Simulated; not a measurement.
# λ, α²F and ρ(T) of MoP2 (Cmc2_1)

The plan: relax MoP2 (Cmc2_1), check its phonons, and, if the lattice is stable, compute its Eliashberg function and ρ(T).

Program: an electronic-structure code. Level of theory: DFT PBEsol, scalar-relativistic, plane waves, PAW; PAW set soft_1. Results are calculated unless marked as measured.

**1. Set-up**

The structure is orthorhombic, space group Cmc2_1 (No. 36). Conventional cell: a = 3.163 Å, b = 11.197 Å, c = 4.994 Å, α = 90.00°, β = 90.00°, γ = 90.00°. Nearest to Mo lie 7 P at 2.48 to 2.51 Å. P has 1 P at 2.15 Å and 4 Mo at 2.48 to 2.49 Å nearest. Nearest to P lie 1 P at 2.15 Å and 3 Mo at 2.50 to 2.51 Å. Farther neighbours are not listed.

**2. Relaxing cell and atoms**

Lattice constant and positions set the bands and the force constants, so the cell is relaxed first.

File input.yaml:

```yaml
crystal:
  lattice:
    - [1.5816962839, -5.5984783355, 0.0]
    - [1.5816962839, 5.5984783355, 0.0]
    - [0.0, 0.0, 4.99442287]
  atoms:
    - { symbol: Mo, position: [0.90647496, 0.09352504, 0.49906604] }
    - { symbol: Mo, position: [0.09352504, 0.90647496, 0.99906604] }
    - { symbol: P, position: [0.5691203, 0.4308797, 0.38022744] }
    - { symbol: P, position: [0.4308797, 0.5691203, 0.88022744] }
    - { symbol: P, position: [0.29964667, 0.70035333, 0.19570753] }
    - { symbol: P, position: [0.70035333, 0.29964667, 0.69570753] }
kpoints:
  mp_grid: { grid: [8, 8, 6] }
hamiltonian:
  xc: pbesol
  pseudopotentials: { kind: paw, paw: { folder: soft_1 }, xc_functional: pbe }
scf:
  occupations: { method: gaussian, width: 0.1 }
output:
  forces: true
  stress: true
  eigenvalues: true
relax:
  adjacent_minimum: "off"
  f_tol: 0.005
  max_steps: 80
  cell: { stress_tol: 0.05 }
```

The run is started by

```sh
$ dft run input.yaml --threads 8 --pin off --max-ram 20480MiB --backend cpu --events-out ev --progress --plain --runs-dir out
```

Numbers of over 12 decimals in the logs are rounded to 6 here.

Output:

```text
Engine: dft, aarch64-unknown-linux-gnu
Pseudopotentials: kind: paw
Pseudopotential: Mo, paw, valence charge 14, recommended cutoff 420 eV (normal), soft_1/Mo.paw
Pseudopotential: P, paw, valence charge 5, recommended cutoff 420 eV (normal), soft_1/P.paw
Functional definition: PBEsol
  exchange = pbesol_x
  correlation = pbesol_c
Crystal: 6 atoms, lattice volume = 88.452 Å³
Basis set: ecut = 420 eV, 1743 PW (Γ), exchange–correlation on 80×80×72 points (8 copies of the dense FFT grid, shifted against one another)
Bands: 30, of which v1, the nominal top of the filled ones, is band 24 counted from 1 (23 counted from 0)
Symmetry: 4 space group operations
Space group: Cmc21 (ITA 36), of the structure as read, at distance tolerance 4.5e-5 Å
k-points: 84 of 384 (time reversal used)
Non-local potential: Mo, projectors of the file, l = 0: 3, l = 1: 2, l = 2: 2, l = 3: 1
Non-local potential: P, projectors of the file, l = 0: 2, l = 1: 2, l = 2: 1
PAW form: soft (Blöchl's): semilocal exchange-correlation on the pseudo side does not see the compensation charge
PAW frozen core: Mo, regenerated for the run's functional, and the local potential with it (the file was generated under x = pbe(κ = 0.804, μ = 0.219515), c = pbe(β = 0.066725))
PAW frozen core: P, regenerated for the run's functional, and the local potential with it (the file was generated under x = pbe(κ = 0.804, μ = 0.219515), c = pbe(β = 0.066725))
PAW one-centre angular grid: Mo, 590 points (default); XC on 64 Gauss nodes
PAW one-centre angular grid: P, 110 points (default); XC on 64 Gauss nodes
Initial density: superposition of atomic densities (chi_scale 0.1, normalization cell, long waves kept (reshape's long-wave potential 0.00 eV rms))
Initial wavefunctions: pseudopotential atomic-orbital guess
Functional: x = pbesol(κ = 0.804, μ = 0.123457), c = pbesol(β = 0.046)
SCF iter   1: F=—  HF=-12760.799874 eV  |F-HF|=—  |Δ(HF+E_count)|=         —  Δρ=8.35e-2  dr2=8.21e0  ethr=3.10e-3  ⟨swp⟩=6.8  Hψ=12385  notcnv=0
preconditioner: auto → Kerker (q_TF=auto, 2.464 Å⁻¹)  [metal: Δε(μ)=0.018 eV  Ē_g=7.958 eV  σ=0.100 eV  W_gap=0.10  n_scr=22 (ndim 8)  ℏωp=22.3 eV  f_vac=0.000  D(μ)=1.03/eV (n_scr^D=4)]
SCF iter   2: F=—  HF=-12759.324816 eV  |F-HF|=—  |Δ(HF+E_count)|=    1.48e0  Δρ=4.26e-2  dr2=1.78e0  ethr=3.10e-3  ⟨swp⟩=3.6  Hψ=5557  notcnv=0  defer=114
SCF iter   3: F=—  HF=-12758.929459 eV  |F-HF|=—  |Δ(HF+E_count)|=   3.95e-1  Δρ=7.48e-3  dr2=4.89e-2  ethr=3.10e-3  ⟨swp⟩=2.2  Hψ=3756  notcnv=0  defer=114
SCF iter   4: F=—  HF=-12758.922071 eV  |F-HF|=—  |Δ(HF+E_count)|=   7.39e-3  Δρ=2.09e-3  dr2=5.15e-3  ethr=1.02e-4  ⟨swp⟩=2.3  Hψ=4976  notcnv=0  defer=112
SCF iter   5: F=—  HF=-12758.921170 eV  |F-HF|=—  |Δ(HF+E_count)|=   9.01e-4  Δρ=7.52e-4  dr2=1.01e-3  ethr=1.07e-5  ⟨swp⟩=2.1  Hψ=4038  notcnv=0  defer=112
SCF iter   6: F=—  HF=-12758.921023 eV  |F-HF|=—  |Δ(HF+E_count)|=   1.47e-4  Δρ=1.79e-4  dr2=5.74e-5  ethr=2.10e-6  ⟨swp⟩=2.2  Hψ=3012  notcnv=0  defer=112
SCF iter   7: F=—  HF=-12758.921012 eV  |F-HF|=—  |Δ(HF+E_count)|=   1.09e-5  Δρ=1.41e-5  dr2=3.44e-7  ethr=1.20e-7  ⟨swp⟩=2.0  Hψ=3171  notcnv=0  defer=112
SCF iter   8: F=-12758.921012 eV  HF=-12758.921012 eV  |F-HF|=4.76e-9  |Δ(HF+E_count)|=   6.47e-8  Δρ=3.20e-6  dr2=9.70e-9  ethr=2.08e-10  ⟨swp⟩=12.1  Hψ=12303  notcnv=0
SCF 1 converged in 8 iterations: F = -12758.921012 eV  dr2 = 9.70e-9
  greatest PAW one-centre occupation: 0.999 electrons in one spin orbital (limit 2), on the Mo atom at site 1 (counted from 0), in its partial waves of l = 0
relax step   1: F+E_penalty+E_count = -12758.92101221 eV  Δ(F+E_penalty+E_count) = +0.000e0 eV  max|allowed force component| = 3.272e-1 eV/Å  Δτ_max = 0.0000 Å  P = -4.087 GPa  Ω = 88.452 Å³  (8 SCF iters, dr2 threshold 1.00e-7 eV, accepted)
Crystal: 6 atoms, lattice volume = 84.869 Å³
Basis set: ecut = 420 eV, 1651 PW (Γ), exchange–correlation on 80×80×72 points (8 copies of the dense FFT grid, shifted against one another)
Initial density: handed on by an earlier stage of this run
Initial wavefunctions: those handed on with the density
iter 1 solved again at ethr=7.40e-5 eV; its pass at ethr=3.10e-3 eV (dr2=3.55e-2 eV) is discarded
SCF iter   1: F=—  HF=-12758.942894 eV  |F-HF|=—  |Δ(HF+E_count)|=         —  Δρ=6.46e-3  dr2=3.59e-2  ethr=7.40e-5  ⟨swp⟩=1.0  Hψ=13824  notcnv=0
preconditioner: auto → Kerker (q_TF=auto, 2.481 Å⁻¹)  [metal: Δε(μ)=0.054 eV  Ē_g=7.714 eV  σ=0.100 eV  W_gap=0.30  n_scr=22 (ndim 8)  ℏωp=22.8 eV  f_vac=0.000  D(μ)=1.17/eV (n_scr^D=4)]
SCF iter   2: F=—  HF=-12758.936597 eV  |F-HF|=—  |Δ(HF+E_count)|=   6.30e-3  Δρ=3.79e-3  dr2=1.33e-2  ethr=7.40e-5  ⟨swp⟩=1.0  Hψ=2520  notcnv=0
SCF iter   3: F=—  HF=-12758.933063 eV  |F-HF|=—  |Δ(HF+E_count)|=   3.53e-3  Δρ=4.01e-4  dr2=1.92e-4  ethr=2.78e-5  ⟨swp⟩=2.3  Hψ=3710  notcnv=0
SCF iter   4: F=—  HF=-12758.933052 eV  |F-HF|=—  |Δ(HF+E_count)|=   1.10e-5  Δρ=1.08e-4  dr2=1.77e-5  ethr=4.00e-7  ⟨swp⟩=2.7  Hψ=4337  notcnv=0
iter 5 did not close the SCF: its close was put off for the readings that it lacked (scf_convergence_deferred on its scf_iter line)
SCF iter   5: F=-12758.933049 eV  HF=-12758.933049 eV  |F-HF|=2.69e-7  |Δ(HF+E_count)|=   2.84e-6  Δρ=1.95e-5  dr2=4.78e-7  ethr=3.69e-8  ⟨swp⟩=2.5  Hψ=3751  notcnv=0
SCF iter   6: F=-12758.933049 eV  HF=-12758.933049 eV  |F-HF|=4.76e-9  |Δ(HF+E_count)|=   5.48e-8  Δρ=5.12e-6  dr2=1.90e-8  ethr=9.95e-10  ⟨swp⟩=3.3  Hψ=10937  notcnv=0
SCF 2 converged in 6 iterations: F = -12758.933049 eV  dr2 = 1.90e-8
relax step   2: F+E_penalty+E_count = -12758.93304918 eV  Δ(F+E_penalty+E_count) = -1.204e-2 eV  max|allowed force component| = 2.642e-1 eV/Å  Δτ_max = 0.0607 Å  P = +2.194 GPa  Ω = 84.869 Å³  energy of the carried Pulay correction = +3.993e-4 eV  (6 SCF iters, dr2 threshold 6.00e-7 eV, accepted)
Crystal: 6 atoms, lattice volume = 86.228 Å³
Basis set: ecut = 420 eV, 1695 PW (Γ), exchange–correlation on 80×80×72 points (8 copies of the dense FFT grid, shifted against one another)
iter 1 solved again at ethr=2.41e-5 eV; its pass at ethr=3.10e-3 eV (dr2=1.16e-2 eV) is discarded
SCF iter   1: F=—  HF=-12758.965897 eV  |F-HF|=—  |Δ(HF+E_count)|=         —  Δρ=3.59e-3  dr2=1.16e-2  ethr=2.41e-5  ⟨swp⟩=1.1  Hψ=13281  notcnv=0
preconditioner: auto → Kerker (q_TF=auto, 2.475 Å⁻¹)  [metal: Δε(μ)=0.067 eV  Ē_g=7.637 eV  σ=0.100 eV  W_gap=0.33  n_scr=22 (ndim 8)  ℏωp=22.6 eV  f_vac=0.000  D(μ)=1.16/eV (n_scr^D=4)]
SCF iter   2: F=—  HF=-12758.963846 eV  |F-HF|=—  |Δ(HF+E_count)|=   2.05e-3  Δρ=2.09e-3  dr2=4.21e-3  ethr=2.41e-5  ⟨swp⟩=1.0  Hψ=2520  notcnv=0
SCF iter   3: F=—  HF=-12758.962731 eV  |F-HF|=—  |Δ(HF+E_count)|=   1.12e-3  Δρ=2.15e-4  dr2=6.67e-5  ethr=8.77e-6  ⟨swp⟩=2.4  Hψ=3772  notcnv=0
SCF iter   4: F=—  HF=-12758.962726 eV  |F-HF|=—  |Δ(HF+E_count)|=   4.54e-6  Δρ=6.19e-5  dr2=5.58e-6  ethr=1.39e-7  ⟨swp⟩=2.4  Hψ=4076  notcnv=0
iter 5 did not close the SCF: its close was put off for the readings that it lacked (scf_convergence_deferred on its scf_iter line)
SCF iter   5: F=-12758.962725 eV  HF=-12758.962725 eV  |F-HF|=7.72e-8  |Δ(HF+E_count)|=   9.33e-7  Δρ=1.02e-5  dr2=1.45e-7  ethr=1.16e-8  ⟨swp⟩=2.4  Hψ=3714  notcnv=0
SCF iter   6: F=-12758.962725 eV  HF=-12758.962725 eV  |F-HF|=1.19e-9  |Δ(HF+E_count)|=   1.18e-8  Δρ=2.79e-6  dr2=5.31e-9  ethr=3.01e-10  ⟨swp⟩=3.0  Hψ=9905  notcnv=0
SCF 3 converged in 6 iterations: F = -12758.962725 eV  dr2 = 5.31e-9
relax step   3: F+E_penalty+E_count = -12758.96272537 eV  Δ(F+E_penalty+E_count) = -2.968e-2 eV  max|allowed force component| = 5.548e-2 eV/Å  Δτ_max = 0.0285 Å  P = -0.044 GPa  Ω = 86.228 Å³  energy of the carried Pulay correction = +2.458e-4 eV  (6 SCF iters, dr2 threshold 6.00e-7 eV, accepted)
[...]
relax step   4: F+E_penalty+E_count = -12758.96308059 eV  Δ(F+E_penalty+E_count) = -3.552e-4 eV  max|allowed force component| = 3.717e-2 eV/Å  Δτ_max = 0.0019 Å  P = +0.031 GPa  Ω = 86.202 Å³  energy of the carried Pulay correction = +2.488e-4 eV  (6 SCF iters, dr2 threshold 1.92e-7 eV, accepted)
[...]
relax step   5: F+E_penalty+E_count = -12758.96295974 eV  Δ(F+E_penalty+E_count) = +1.209e-4 eV  max|allowed force component| = 4.162e-2 eV/Å  Δτ_max = 0.0034 Å  P = -0.246 GPa  Ω = 86.297 Å³  energy of the carried Pulay correction = +2.382e-4 eV  (6 SCF iters, dr2 threshold 8.63e-8 eV, rejected (line search))
[...]
relax step   6: F+E_penalty+E_count = -12758.96322602 eV  Δ(F+E_penalty+E_count) = -1.454e-4 eV  max|allowed force component| = 3.805e-3 eV/Å  Δτ_max = 0.0017 Å  P = +0.012 GPa  Ω = 86.207 Å³  energy of the carried Pulay correction = +2.482e-4 eV  (7 SCF iters, accepted)
Initial wavefunctions: pseudopotential atomic-orbital guess (no wavefunctions were taken with the density)
iter 1 solved again at ethr=1.37e-7 eV; its pass at ethr=3.10e-3 eV (dr2=6.58e-5 eV) is discarded
SCF iter   1: F=—  HF=-12758.962982 eV  |F-HF|=—  |Δ(HF+E_count)|=         —  Δρ=2.41e-5  dr2=7.52e-8  ethr=1.37e-7  ⟨swp⟩=3.6  Hψ=19594  notcnv=0
preconditioner: auto → Kerker (q_TF=auto, 2.475 Å⁻¹)  [metal: Δε(μ)=0.007 eV  Ē_g=7.635 eV  σ=0.100 eV  W_gap=0.04  n_scr=22 (ndim 8)  ℏωp=22.6 eV  f_vac=0.000  D(μ)=1.15/eV (n_scr^D=4)]
SCF iter   2: F=—  HF=-12758.962989 eV  |F-HF|=—  |Δ(HF+E_count)|=   7.77e-6  Δρ=1.26e-5  dr2=1.92e-8  ethr=1.57e-10  ⟨swp⟩=2.3  Hψ=4541  notcnv=0
SCF iter   3: F=—  HF=-12758.962989 eV  |F-HF|=—  |Δ(HF+E_count)|=   1.60e-8  Δρ=6.66e-7  dr2=1.29e-10  ethr=3.99e-11  ⟨swp⟩=3.0  Hψ=4538  notcnv=0
iter 4 did not close the SCF: its close was put off for the readings that it lacked (scf_convergence_deferred on its scf_iter line)
SCF iter   4: F=-12758.962989 eV  HF=-12758.962989 eV  |F-HF|=7.28e-12  |Δ(HF+E_count)|=  3.64e-11  Δρ=1.02e-7  dr2=8.82e-12  ethr=1.00e-12  ⟨swp⟩=1.0  Hψ=2520  notcnv=0
iter 5 did not close the SCF: its close was put off for the readings that it lacked (scf_convergence_deferred on its scf_iter line)
SCF iter   5: F=-12758.962989 eV  HF=-12758.962989 eV  |F-HF|=0.00e0  |Δ(HF+E_count)|=  3.64e-12  Δρ=3.11e-8  dr2=6.56e-13  ethr=1.00e-12  ⟨swp⟩=1.0  Hψ=2520  notcnv=0
iter 6 did not close the SCF: its close was put off for the readings that it lacked (scf_convergence_deferred on its scf_iter line)
SCF iter   6: F=-12758.962989 eV  HF=-12758.962989 eV  |F-HF|=1.82e-12  |Δ(HF+E_count)|=  1.82e-12  Δρ=4.10e-9  dr2=1.30e-14  ethr=1.00e-12  ⟨swp⟩=1.0  Hψ=2520  notcnv=0
iter 7 did not close the SCF: its close was put off for the readings that it lacked (scf_convergence_deferred on its scf_iter line)
SCF iter   7: F=-12758.962989 eV  HF=-12758.962989 eV  |F-HF|=5.46e-12  |Δ(HF+E_count)|=  3.64e-12  Δρ=1.25e-9  dr2=2.19e-15  ethr=1.00e-12  ⟨swp⟩=1.0  Hψ=2520  notcnv=0
SCF iter   8: F=-12758.962989 eV  HF=-12758.962989 eV  |F-HF|=0.00e0  |Δ(HF+E_count)|=  5.46e-12  Δρ=3.06e-10  dr2=9.49e-17  ethr=1.00e-12  ⟨swp⟩=1.1  Hψ=5457  notcnv=0
SCF 7 converged in 8 iterations: F = -12758.962989 eV  dr2 = 9.49e-17
relax step   7: F+E_penalty+E_count = -12758.96298949 eV  Δ(F+E_penalty+E_count) = +2.365e-4 eV  max|allowed force component| = 3.791e-3 eV/Å  Δτ_max = 0.0000 Å  P = +0.010 GPa  Ω = 86.207 Å³  stress off target by 2.28e-2 GPa  SCF on the basis re-selected at this cell (its energy is not comparable with the rows above)  (8 SCF iters)
basis re-selected at this cell: Δ(F+E_penalty+E_count) = +2.365e-4 eV, ΔP = -0.001 GPa vs the last step (what re-selecting the basis moved, of the pressure what is left beyond the Pulay correction that the steps carried, after the strain that the cell walked since its last selection, with what the two solves' SCF thresholds leave and, on support functions, any second-order correction that the steps lacked; it is no m [...]
SCF converged after 8 iterations
Free energy (F): -12758.962989 eV
Harris-Foulkes:  -12758.962989 eV  (|F-HF|=0.00e0)
Internal energy: -12758.957264 eV  (E = F + TS)
E sigma→0 (E₀):  -12758.960127 eV
Entropy (-TS):   -0.005725 eV (-0.954 meV/atom)
Fermi energy:    14.857016 eV
--- Per-component energies (eV) ---
  E_band       = -122.803564
  E_kinetic    = 1133.571549
  E_local      = -2453.285291  (includes V_loc(G=0)·N_el)
  E_nonlocal   = 429.551246
  E_hartree    = 906.095198
  E_xc         = -646.013859
  E_vxc        = -691.968045  (∫ρ·V_xc dr)
  E_paw        = -8481.885651  (= ΣΔE_a)
  E_vpaw       = -352.863511  (= ΣTr[D̂ρ^β])
  E_aug_tail   = 0.000093  (compensation charges beyond the density's cutoff)
  E_ewald      = -3647.593533
  E_core_change = 0.602984  (= ΣΔE_core)
  E_smearing   = -0.005725  (= −TS)
  E_closure    = 0.000000  (closes the sum)
  Σ components = -12758.962989   (vs F -12758.962989, Δ=0.00e0)
--- Forces (eV/Å), atoms counted from 1 ---
  atom   1  Mo     0.00000000    -0.00049046     0.00379060
  atom   2  Mo     0.00000000     0.00049046     0.00379060
  atom   3  P      0.00000000    -0.00179395    -0.00167086
  atom   4  P      0.00000000     0.00179395    -0.00167086
  atom   5  P      0.00000000     0.00092880    -0.00211962
  atom   6  P      0.00000000    -0.00092880    -0.00211962
  max |Σ_I F_I| component: 2.37e-7 eV/Å
--- Stress (GPa, compression-positive) ---
        0.007545       0.000000       0.000000
        0.000000       0.022760       0.000000
        0.000000       0.000000      -0.000103
  P = ⅓ Tr σ = 0.0101 GPa (0.101 kbar)
--- Band table (eV; the first three rows and the last of 84) ---
  k-point 0: bands = [... 20 lower, 12.9135, 13.4882, 13.7124, 14.0699, 15.2938, 15.9870, 16.2960, 16.7819, ... 2 higher]
  k-point 1: bands = [... 20 lower, 13.4368, 13.5657, 13.6775, 14.3357, 15.4334, 16.0451, 16.4747, 17.0782, ... 2 higher]
  k-point 2: bands = [... 20 lower, 13.7386, 13.7587, 14.1391, 14.6693, 15.7280, 16.0555, 16.8898, 17.2618, ... 2 higher]
  k-point 83: bands = [... 20 lower, 13.3136, 13.3136, 13.8386, 13.8386, 16.1064, 16.1064, 17.5461, 17.5461, ... 2 higher]
--- Relaxed structure (6 steps of the walk, 5 accepted, 1 SCFs on fresh bases) ---
  F+E_penalty+E_count = -12758.96298949 eV   max|allowed force component| = 3.791e-3 eV/Å   (the final SCF, on the basis selected at the relaxed cell)
  cell:  # Å, volume = 86.2067 Å³
    - [1.563239, -5.568014, 0.0]
    - [1.563239, 5.568014, 0.0]
    - [0.0, 0.0, 4.952054]
  atoms:
    - { symbol: Mo, position: [0.906848, 0.093152, 0.497675] }
    - { symbol: Mo, position: [0.093152, 0.906848, 0.997675] }
    - { symbol: P, position: [0.569925, 0.430075, 0.379845] }
    - { symbol: P, position: [0.430075, 0.569925, 0.879845] }
    - { symbol: P, position: [0.296812, 0.703188, 0.197481] }
    - { symbol: P, position: [0.703188, 0.296812, 0.697481] }
```

The job ended after 17 s (8 threads of Arm Neoverse V2, shared host; peak memory 0.58 GiB; 2.2 min of CPU time).

Step by step:

```csv
step,energy less that of the first step (eV),largest force component (eV/Å),pressure (GPa),volume (Å³)
1,0.0000,0.3272,-4.09,88.45
2,-0.0120,0.2642,2.19,84.87
3,-0.0417,0.0555,-0.04,86.23
4,-0.0421,0.0372,0.03,86.20
5,-0.0419,0.0416,-0.25,86.30
6,-0.0422,0.0038,0.01,86.21
7*,-0.0420,0.0038,0.01,86.21
```

Relaxation steps marked * repeat the geometry before them on a plane-wave basis chosen anew for their cell, so energy and pressure can jump there. Relaxation step 5 was tried and not accepted.

The run keeps the 4 symmetry operations that it works with, so distortions that break them were not tested.

```
conventional cell, symmetrised  before   after  change
                         a (Å)   3.163   3.126  -1.2 %
                         b (Å)  11.197  11.136  -0.5 %
                         c (Å)   4.994   4.952  -0.8 %
              volume (Å³/atom)   14.74   14.37  -2.5 %
```

The atoms that moved most (Å, as changes of fractional coordinates times the final cell):

```
atom     dx      dy      dz  length
  P6  0.000  -0.032   0.009   0.033
  P5  0.000   0.032   0.009   0.033
  P4  0.000   0.009  -0.002   0.009
  P3  0.000  -0.009  -0.002   0.009
 Mo2  0.000   0.004  -0.007   0.008
 Mo1  0.000  -0.004  -0.007   0.008
```

The relaxed structure:

```xyz
6
Lattice="1.5632 -5.5680 0.0000 1.5632 5.5680 0.0000 0.0000 0.0000 4.9521" Properties=species:S:1:pos:R:3 pbc="T T T"
Mo    1.5632   -4.5307    2.4645
Mo    1.5632    4.5307    4.9405
P     1.5632   -0.7787    1.8810
P     1.5632    0.7787    4.3570
P     1.5632    2.2627    0.9779
P     1.5632   -2.2627    3.4540
```

Numbers from this step:

- pressure: 0.01007 GPa
- volume per atom: 14.37 Å³/atom
- metallic on mesh: yes
- gap on the k-mesh: 0 eV

The largest force is now 0.0038 eV/Å and the largest stress component 0.023 GPa.

**3. Tight relaxation**

Residual forces and stress shift phonon frequencies, so the cell is relaxed again, with tight thresholds and the mesh and smearing of this input.

File input.yaml:

```yaml
crystal:
  lattice:
    - [1.5632393344, -5.5680135288, 0.0]
    - [1.5632393344, 5.5680135288, 0.0]
    - [0.0, 0.0, 4.9520537028]
  atoms:
    - { symbol: Mo, position: [0.9068484716, 0.0931515284, 0.4976750736] }
    - { symbol: Mo, position: [0.0931515284, 0.9068484716, 0.9976750736] }
    - { symbol: P, position: [0.5699251226, 0.4300748774, 0.37984514] }
    - { symbol: P, position: [0.4300748774, 0.5699251226, 0.87984514] }
    - { symbol: P, position: [0.2968121133, 0.7031878867, 0.1974807963] }
    - { symbol: P, position: [0.7031878867, 0.2968121133, 0.6974807963] }
kpoints:
  mp_grid: { grid: [10, 10, 6] }
hamiltonian:
  xc: pbesol
  pseudopotentials: { kind: paw, paw: { folder: soft_1 }, xc_functional: pbe }
scf:
  occupations: { method: methfessel_paxton, width: 0.2 }
output:
  forces: true
  stress: true
  eigenvalues: true
relax:
  adjacent_minimum: "off"
  f_tol: 0.001
  max_steps: 60
  cell: { stress_tol: 0.01 }
```

Output:

```text
[the first part of the log is left out]
  E_closure    = 0.000000  (closes the sum)
  Σ components = -12758.958735   (vs F -12758.958735, Δ=0.00e0)
--- Forces (eV/Å), atoms counted from 1 ---
  atom   1  Mo     0.00000000    -0.00000009    -0.00012261
  atom   2  Mo     0.00000000     0.00000009    -0.00012261
  atom   3  P      0.00000000    -0.00012733     0.00021527
  atom   4  P     -0.00000000     0.00012733     0.00021527
  atom   5  P     -0.00000000     0.00015460    -0.00009252
[...]
--- Relaxed structure (5 steps of the walk, 4 accepted, 1 SCFs on fresh bases) ---
[...]
cell:  # Å, volume = 86.1815 Å³
    - [1.561856, -5.572234, 0]
    - [1.561856, 5.572234, 0]
    - [-1.3571907338773834e-19, 0, 4.951239]
  atoms:
    - { symbol: Mo, position: [0.906673, 0.093327, 0.497690] }
    - { symbol: Mo, position: [0.093327, 0.906673, 0.997690] }
    - { symbol: P, position: [0.569916, 0.430084, 0.379894] }
    - { symbol: P, position: [0.430084, 0.569916, 0.879894] }
    - { symbol: P, position: [0.296743, 0.703257, 0.197417] }
    - { symbol: P, position: [0.703257, 0.296743, 0.697417] }
[key lines of the parts left out:]
P = ⅓ Tr σ = 0.0010 GPa (0.010 kbar)
```

It took 20 s on 8 threads; peak memory 0.65 GiB; 2.5 min of CPU time.

Little changed from the start: no atom moved by 0.005 Å and no cell edge by 0.1 %.

This step gave:

- pressure: 0.001002 GPa
- volume per atom: 14.36 Å³/atom

The largest force is now 2.2e-4 eV/Å and the largest stress component 0.0028 GPa, small enough for phonons.

(Continued in part 2 of 3.)

[Logs are printed without paths, hosts, clocks, repeated set-up lines and the standing remarks that a program may print on its own settings, such as how far it seeks lower states.]

[Hosts, paths, dates, database ids (printed as entryN), source tags and the programs' standing remarks are cut or masked in the printed files.]
